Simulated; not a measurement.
# PrPt3: unfolded bands, part 2 of 3

How much of the parent's band structure survives the superstructure in PrPt3? Spin–orbit coupling is left out of the bands unless a step names it.

DFT, LDA+U, plane-wave PAW, default files, scalar-relativistic (the session's first sound run).

So far: The starting structure; Unfolding onto the small cell.

In doubt: a part-filled 4f shell, where there is one, can sit in one of many states, so energies may not be the lowest and differences between runs may mislead; derivatives with an open 4f shell can jump between states, which bears on forces and vibrations.

## 2. Unfolding onto the small cell (continued)

The DOS has structure finer than the step of the table below, so its rows give means over 1 eV, whole bins alone (the curve runs from -19.3 to 2.83 eV). Peaks (eV: height): total -17.5: 10.9, -16.9: 9.87, -3.2: 11.6, -2.1: 13.5; Pt 5d -3.3: 7.50, -2.1: 11.7, 1.7: 1.84; Pr 5d -4.6: 1.21, -2.1: 0.775, -0.8: 0.482; Pt 6s -5.3: 1.06, -4.5: 0.882, -2.1: 0.411, 1.7: 1.74; Pr 4f -3.1: 4.26.

* holds the states left over by the projection beside any projected weight of its own, shared among the starred shells. Table of DOS by E, zero at the Fermi level; means over each step; 7 of 9 lines; values in states/eV/cell:

```tsv
E (eV)	total	Pt 5d	Pr 5d	Pt 6s	Pr 4f	Pr 6s	Pr 6p*
-18	2.10	0.0387	0.00797	0.0552	4.6e-4	0.00354	0
-17	3.90	0.0829	0.0149	0.0700	8.6e-4	0.00499	0
-16	0	0	0	0	0	0	0
-15	0	0	0	0	0	0	0
-14	0	0	0	0	0	0	0
-13	0	0	0	0	0	0	0
-12	0	0	0	0	0	0	0
-11	0	0	0	0	0	0	0
-10	0	0	0	0	0	0	0
-9	0	0	0	0	0	0	0
-8	0.00182	6.3e-5	0	0.00108	0	6.6e-4	7.9e-6
-7	0.201	0.0120	0.00309	0.122	5.9e-5	0.0593	0.00376
-6	0.696	0.147	0.0681	0.362	0.00116	0.0948	0.0181
-5	3.59	1.98	0.672	0.762	0.0436	0.0678	0.0433
-4	6.30	5.07	0.542	0.303	0.162	0.145	0.0472
-3	8.08	5.80	0.420	0.187	1.50	0.0402	0.0711
-2	9.35	8.07	0.509	0.297	0.272	0.0372	0.0939
-1	4.95	4.12	0.295	0.151	0.193	0.0986	0.0316
0	2.51	1.90	0.260	0.115	0.0174	0.154	0.0178
1	0.243	0.0470	0.0601	0.0496	0.00770	0.0453	0.00979
2	3.20	1.10	1.01	0.799	0.0672	0.0323	0.0544
```

This run's widths, added to any smearing of the DOS itself: Gaussian 0.6 eV, Lorentzian 0.2 eV. The intensity by binding energy, zero at the Fermi level; values in % of the maximum within 13 eV:

```tsv
binding energy (eV)	21.2 eV	40.8 eV	150 eV	1486.7 eV	5950 eV
-1	1.59	1.57	0.704	1.58	1.58
0	20.6	19.9	6.44	20.0	20.2
1	52.9	52.9	23.4	53.0	52.8
2	98.6	98.7	41.0	98.7	98.7
3	74.2	75.6	92.2	77.6	70.9
4	65.0	63.1	28.6	63.6	63.4
5	30.7	25.6	9.91	27.0	28.1
6	4.68	3.81	1.82	4.56	5.50
7	1.13	1.01	0.633	1.30	1.68
8	0.515	0.492	0.286	0.534	0.570
9	0.332	0.327	0.190	0.353	0.370
10	0.236	0.240	0.140	0.268	0.286
11	0.178	0.190	0.111	0.223	0.246
12	-	0.161	0.0945	0.205	0.238
13	-	0.150	0.0882	0.215	0.266
14	-	0.163	0.0959	0.275	0.363
15	-	0.239	0.141	0.485	0.682
16	-	0.903	0.533	2.15	3.15
17	-	15.4	9.14	38.2	56.8
18	-	5.86	3.49	14.6	21.6
19	-	0.339	0.201	0.781	1.14
```

Maxima picked by a test of local sharpness, so broad peaks and shoulders can be missing; peaks within 0.45 eV of a curve's cut are left out. Valence peaks, by row:

```tsv
photon energy (eV)	binding energy (eV)	height (% of the maximum within 13 eV)	main shell	its share (%)
21.2	3.3	77.02	Pt 5d	87.72
21.2	2.1	100	Pt 5d	92.33
40.8	17.4	15.99	Pr 5p	93.06
40.8	3.3	78.41	Pt 5d	91.01
40.8	2.1	100	Pt 5d	97.54
150	3.15	100	Pr 4f	81.39
1487	17.4	39.71	Pr 5p	96.82
1487	3.25	80.46	Pt 5d	86.88
1487	2.1	100	Pt 5d	96.06
5950	17.4	58.99	Pr 5p	97.48
5950	3.35	73.82	Pt 5d	96.96
5950	2.1	100	Pt 5d	97.55
```

Shapes are the site's partial DOS without matrix elements, which overweights lines from ligand s bands. Intensity, Pt L-beta5 against emission energy less the core level's binding energy, zero at the Fermi level; read off at these points:

emission energy less the core level's binding energy (eV), intensity, Pt L-beta5 (% of the unpolarised maximum) and a bar:
```
    -19.0        3.5 
    -18.0        4.0 
    -17.0        4.5 
    -16.0        5.1 
    -15.0        5.7 #
    -14.0        6.6 #
    -13.0        7.8 #
    -12.0        9.4 ##
    -11.0       11.6 ###
    -10.0       14.7 ###
     -9.0       19.2 #####
     -8.0       25.9 #######
     -7.0       36.0 ##########
     -6.0       50.6 ###############
     -5.0       69.1 ####################
     -4.0       87.3 ##########################
     -3.0       98.6 ##############################
     -2.6      100.0 ##############################
     -2.0       98.1 #############################
     -1.0       85.3 #########################
      0.0       66.0 ###################
      1.0       47.5 ##############
```

Sums over each group's atoms; left-over states aren't shared out by site. Site centres, by row:

```tsv
group	element	shell	occupied states	centre of occupied part (eV)	centre up to the window's top (eV)
Pt1	Pt	6s	2.372	-4.878	-2.825
Pt1	Pt	5d	26.85	-2.659	-2.366
Pr4	Pr	6s	0.6433	-3.65	-2.711
Pr4	Pr	5p	5.712	-17.25	-17.25
Pr4	Pr	5d	2.694	-3.325	-0.8402
Pr4	Pr	4f	2.189	-2.893	-1.971
```

Window up to 2.8 eV. Shell moments, by row:

```tsv
element	shell	occupied states an atom	centre of occupied part (eV)	rms width of occupied part (eV)	centre up to the window's top (eV)	rms width up to the window's top (eV)
Pt	6s	0.7908	-4.878	3.398	-2.825	4.229
Pt	6p*	0.09349	-2.525	2.421	8.29e-4	2.921
Pt	5d	8.95	-2.659	1.626	-2.366	1.93
Pr	6s	0.6433	-3.65	2.758	-2.711	3.136
Pr	5p	5.712	-17.25	0.3358	-17.25	0.3358
Pr	6p*	0.3189	-3.059	1.509	-1.628	2.68
Pr	5d	2.694	-3.325	2.035	-0.8402	3.203
Pr	4f	2.189	-2.893	0.8732	-1.971	2.218
```

Table of broadened DOS, unweighted empty DOS by E, zero at the Fermi level; read off at these points:

```tsv
E (eV)	broadened DOS, unweighted empty DOS (states/eV/cell)
-0.93	3.7e-4
-0.72	0.00540
-0.62	0.0166
-0.42	0.103
-0.33	0.206
-0.12	0.552
-0.03	0.738
0.17	0.909
0.28	0.854
0.47	0.600
0.57	0.478
0.78	0.324
0.88	0.286
1.07	0.278
1.18	0.334
1.38	0.729
1.48	1.13
1.68	2.23
1.77	2.77
1.98	3.45
2.08	3.57
2.27	3.63
```

Recipe: projected DOS times atomic cross section and asymmetry factor (linear light, 30° from the polarisation), occupied states only, Fermi edge at 20 K, a Lorentzian width of 0.2 eV growing by 0 eV per eV of binding energy, and a resolution of 0.6 eV. Curves are cut 10 eV under the photon energy, above any shell that the free atom's threshold puts out of reach, or at the lower edge of the window: 11.2 eV at 21.2 eV, 19.3 eV at 40.8 eV, 19.3 eV at 150 eV, 19.3 eV at 1486.7 eV and 19.3 eV at 5950 eV. A star in tables and legends marks shells that hold the states left over by the projection (0.6 % of the filled ones), a stand-in for orbitals that the files don't project on. Matrix elements of the solid and inelastic losses aren't modelled, nor non-dipole terms, which matter above 3 keV.

How the area divides among the shells (%):

```tsv
shell	21.2 eV	40.8 eV	150 eV	1486.7 eV	5950 eV
Pt 6s	0.2	0.0	0.9	1.0	2.4
Pt 5d	88.4	90.0	41.0	80.1	76.8
Pr 5p	0.0	5.8	6.2	13.6	19.2
Pr 5d	9.6	1.7	0.3	2.0	0.9
Pr 4f	1.6	2.4	51.4	3.1	0.3
```

States with weight above 0.08 nearest the zero at Γ of the zone, within the window kept, -7.6 to 3.1 eV (levels that the program groups as degenerate share a row):

```tsv
E (eV)	weight, total	spin
-2.47	1.62	up
-2.46	0.81	up
-2.45	1.61	down
-2.42	0.80	down
-0.96	0.72	up
-0.96	0.72	up
-0.96	0.71	down
-0.95	0.71	down
2.83	0.23	up
2.89	0.36	up
```

At this lattice the functional leaves a pressure of -9.0 GPa, which narrows the bands against the functional's own equilibrium. At the Fermi level the DOS is 2.54 states/eV a cell, and on the broadened curves Pt 5d holds 76 % of the total there.

## 3. With PBEsol

This step: DFT, PBEsol+U, plane-wave PAW, default files, scalar-relativistic.

The run is repeated with PBEsol on the same cell, to see how much the levels hang on the functional.

Input file input.yaml:

```yaml
crystal:
  lattice:
    - [4.19792775, 0.0, 0.0]
    - [0.0, 4.19792775, 0.0]
    - [0.0, 0.0, 4.19792775]
  atoms:
    - { symbol: Pt, position: [0.5, 0.0, 0.5] }
    - { symbol: Pt, position: [0.5, 0.5, 0.0] }
    - { symbol: Pt, position: [0.0, 0.5, 0.5] }
    - { symbol: Pr, position: [0.0, 0.0, 0.0], spin: 2.0 }
magnetization:
  spin_polarized: true
kpoints:
  mp_grid: { grid: [8, 8, 8] }
scf:
  occupations: { method: fermi_dirac, width: 0.05 }
  n_extra_bands: 10
hamiltonian:
  xc: pbesol
  pseudopotentials: { kind: paw }
  hubbard: [{ species: Pr, l: f, u_eff: 6 }]
output:
  forces: true
  stress: true
  eigenstates:
    kpoints:
      - [0.0, 0.0, 0.0]
      - [0.0, 0.08333333, 0.0]
      - [0.0, 0.16666667, 0.0]
      - [0.0, 0.25, 0.0]
      - [0.0, 0.33333333, 0.0]
      - [0.0, 0.41666667, 0.0]
      # [... 44 more points ...]
      - [0.16666667, 0.0, 0.0]
      - [0.08333333, 0.0, 0.0]
    e_range: [-9.0, 4.0]
    unfold: { supercell_matrix: [[-1, 1, 1], [1, -1, 1], [1, 1, -1]] }
```

Command:

```console
$ dft run input.yaml --threads 4 --pin off --max-ram 10240MiB --backend cpu --events-out ev --progress --plain --runs-dir out
```

Numbers of over 12 decimals in the logs are rounded to 6 here.

What it wrote:

```text
[...]
Crystal: 4 atoms, lattice volume = 73.978 Å³
Basis set: ecut = 420 eV, 1419 PW (Γ), exchange–correlation on 60×60×60 points (8 copies of the dense FFT grid, shifted against one another)
Bands: 48, of which v1, the nominal top of the filled ones, is band 34 counted from 1 (33 counted from 0)
Symmetry: 48 space group operations
[...]
k-points: 35 of 512
[...]
SCF iter   1: F=—  HF=-44006.436728 eV  |F-HF|=—  |Δ(HF+E_count)|=         —  Δρ=1.18e-1 (↑1.18e-1 ↓1.17e-1)  dr2=8.26e1  dr2_m=3.40e-1  M=2.129 μB ∫|m|=2.158 μB  β_m=0.30  ethr=3.10e-3  ⟨swp⟩=5.5  Hψ=11087  notcnv=0  defer=12
[...]
SCF iter   9: F=—  HF=-43994.909307 eV  |F-HF|=—  |Δ(HF+E_count)|=   8.19e-5  Δρ=9.87e-5 (↑9.87e-5 ↓9.38e-5)  dr2=6.89e-5  dr2_m=1.85e-7  M=2.016 μB ∫|m|=2.119 μB  β_m=0.98  ethr=3.01e-7  ⟨swp⟩=1.1  Hψ=3400  notcnv=0
Bands: 44, of which v1, the nominal top of the filled ones, is band 34 counted from 1 (33 counted from 0)
Symmetry: 16 space group operations
k-points: 75 of 512
[...]
SCF iter   1: F=—  HF=-43994.923779 eV  |F-HF|=—  |Δ(HF+E_count)|=         —  Δρ=2.35e-2 (↑2.35e-2 ↓7.24e-4)  dr2=6.40e-2  dr2_m=9.70e-2  M=2.031 μB ∫|m|=2.122 μB  ethr=1.49e-6  ⟨swp⟩=7.5  Hψ=34335  notcnv=0  defer=43
[...]
SCF iter   9: F=-43994.930105 eV  HF=-43994.930105 eV  |F-HF|=2.41e-8  |Δ(HF+E_count)|=   2.26e-7  Δρ=4.53e-6 (↑4.53e-6 ↓2.94e-6)  dr2=4.38e-8  dr2_m=2.72e-9  M=2.036 μB ∫|m|=2.111 μB  ethr=1.49e-10  ⟨swp⟩=3.7  Hψ=25557  notcnv=0
SCF 1 converged in 9 iterations: F = -43994.930105 eV  dr2 = 4.38e-8
[...]
Symmetry: 8 space group operations
k-points: 105 of 512
[...]
SCF iter   9: F=-43994.931243 eV  HF=-43994.931243 eV  |F-HF|=7.28e-12  |Δ(HF+E_count)|=  3.06e-10  Δρ=8.96e-8 (↑5.00e-8 ↓8.96e-8)  dr2=6.13e-12  dr2_m=1.10e-12  M=2.033 μB ∫|m|=2.110 μB  ethr=1.00e-12  ⟨swp⟩=1.0  Hψ=21936  notcnv=0
SCF 2 converged in 9 iterations: F = -43994.931243 eV  dr2 = 6.13e-12
[...]
SCF iter   2: F=-43994.931243 eV  HF=-43994.931243 eV  |F-HF|=7.28e-12  |Δ(HF+E_count)|=  1.46e-11  Δρ=6.58e-8 (↑3.67e-8 ↓6.58e-8)  dr2=3.29e-12  dr2_m=6.21e-13  M=2.033 μB ∫|m|=2.110 μB  ethr=1.00e-12  ⟨swp⟩=3.1  Hψ=14252  notcnv=0
SCF 3 converged in 2 iterations: F = -43994.931243 eV  dr2 = 3.29e-12
Symmetry: 4 space group operations
k-points: 150 of 512
[...]
SCF iter   3: F=-43994.931243 eV  HF=-43994.931243 eV  |F-HF|=5.22e-9  |Δ(HF+E_count)|=   1.46e-5  Δρ=2.78e-6 (↑2.78e-6 ↓2.46e-6)  dr2=1.31e-8  dr2_m=6.92e-10  M=2.033 μB ∫|m|=2.110 μB  ethr=1.49e-10  ⟨swp⟩=2.0  Hψ=30241  notcnv=0
[...]
k-points: 170 of 512
[...]
SCF iter   3: F=-43994.931242 eV  HF=-43994.931242 eV  |F-HF|=9.85e-9  |Δ(HF+E_count)|=   4.93e-6  Δρ=2.25e-6 (↑2.25e-6 ↓1.78e-6)  dr2=1.39e-8  dr2_m=1.34e-10  M=2.033 μB ∫|m|=2.110 μB  ethr=1.49e-10  ⟨swp⟩=1.9  Hψ=34890  notcnv=0
[...]
k-points: 90 of 512
[...]
SCF iter   4: F=-43994.930105 eV  HF=-43994.930105 eV  |F-HF|=3.91e-9  |Δ(HF+E_count)|=   6.67e-6  Δρ=1.04e-6 (↑1.04e-6 ↓8.41e-7)  dr2=4.42e-9  dr2_m=5.30e-11  M=2.036 μB ∫|m|=2.111 μB  ethr=1.49e-10  ⟨swp⟩=1.0  Hψ=16597  notcnv=0
SCF 4 converged in 4 iterations: F = -43994.930105 eV  dr2 = 4.42e-9
an SCF from an earlier converged SCF that another search, or another magnetic order, replaced, along what its orbitals showed of its open shells (or to have them read), with 40 of the crystal's symmetry operations given up (90 k-points in place of 35), reached no lower state that the run goes on to. This is no proof of a minimum
NSCF: frozen V_eff on 52 k-points
SCF converged after 11 iterations (9 of them in the search for the orbital order of the open f shells)
Stability not told: the SCF's own minimisation came to no verdict on its close; the lowest value that the minimisation read is 8.4e-3 (residual 2.1e-4): no lower mode is shown, and none is ruled out
Magnetization: 2.0326 μB (34.5163 up, 32.4837 down)
Absolute magnetization: 2.1069 μB (∫|ρ↑−ρ↓|, with the PAW one-centre terms)
[...]
Per-site moments (μB) at R_I (Å): [(-0.00383714, 1.224458), (-0.0065734, 1.224458), (-0.0065734, 1.224458), (1.961984, 1.224458)]
Free energy (F): -43994.931243 eV
[...]
Internal energy: -43994.905219 eV  (E = F + TS)
E sigma→0 (E₀):  -43994.918231 eV
Entropy (-TS):   -0.026024 eV (-6.506 meV/atom)
Fermi energy:    19.203371 eV
[...]
--- Stress (GPa, compression-positive) ---
       -5.247022       0.000000       0.012585
        0.000000      -5.148973       0.000000
        0.012585       0.000000      -5.247022
  P = ⅓ Tr σ = -5.2143 GPa (-52.143 kbar)
--- Band table (eV; the first three rows and the last of 210) ---
  k-point 0 ↑: bands = [... 30 lower, 18.9993, 19.4424, 19.4429, 19.4435, 22.1025, 22.1643, 22.2352, 22.2852, ... 6 higher]
  k-point 1 ↑: bands = [... 30 lower, 18.8799, 19.0155, 19.0224, 19.4436, 20.9000, 22.1366, 22.2068, 22.3757, ... 6 higher]
  k-point 2 ↑: bands = [... 30 lower, 18.1478, 18.3755, 18.5516, 19.1767, 19.4446, 21.9001, 22.0371, 22.3977, ... 6 higher]
  k-point 104 ↓: bands = [... 30 lower, 19.0714, 19.2587, 21.4877, 21.5090, 21.5194, 21.6544, 21.6913, 21.7027, ... 6 higher]
Occupation matrices written to <dir>
```

It took 2.2 min on 4 threads of Intel Xeon 6975P-C (Granite Rapids), shared host; peak memory 3.1 GiB.

This step gave:

```yaml
free_energy: -43994.9312 eV
energy_at_zero_smearing: -43994.9182 eV
smearing_term_ts: 0.02602 eV
fermi_energy: 19.20 eV
magnetization: 2.033 μB
absolute_magnetization: 2.107 μB
site_moments: -0.003837, -0.006573, -0.006573, 1.962 μB
symmetry_operations: 8
pressure: -5.214 GPa
```

[end of part 2 of 3]

[Logs are printed without paths, hosts, clocks, repeated set-up lines and the standing remarks that a program may print on its own settings, such as how far it seeks lower states.]

[Hosts, paths, dates, database ids (printed as entryN), source tags and the programs' standing remarks are cut or masked in the printed files.]

[Maps of the electrostatic potential energy from the program leave out the sawtooth potential of an applied field or a dipole correction, so their vacuum need not be flat; work functions include it.]
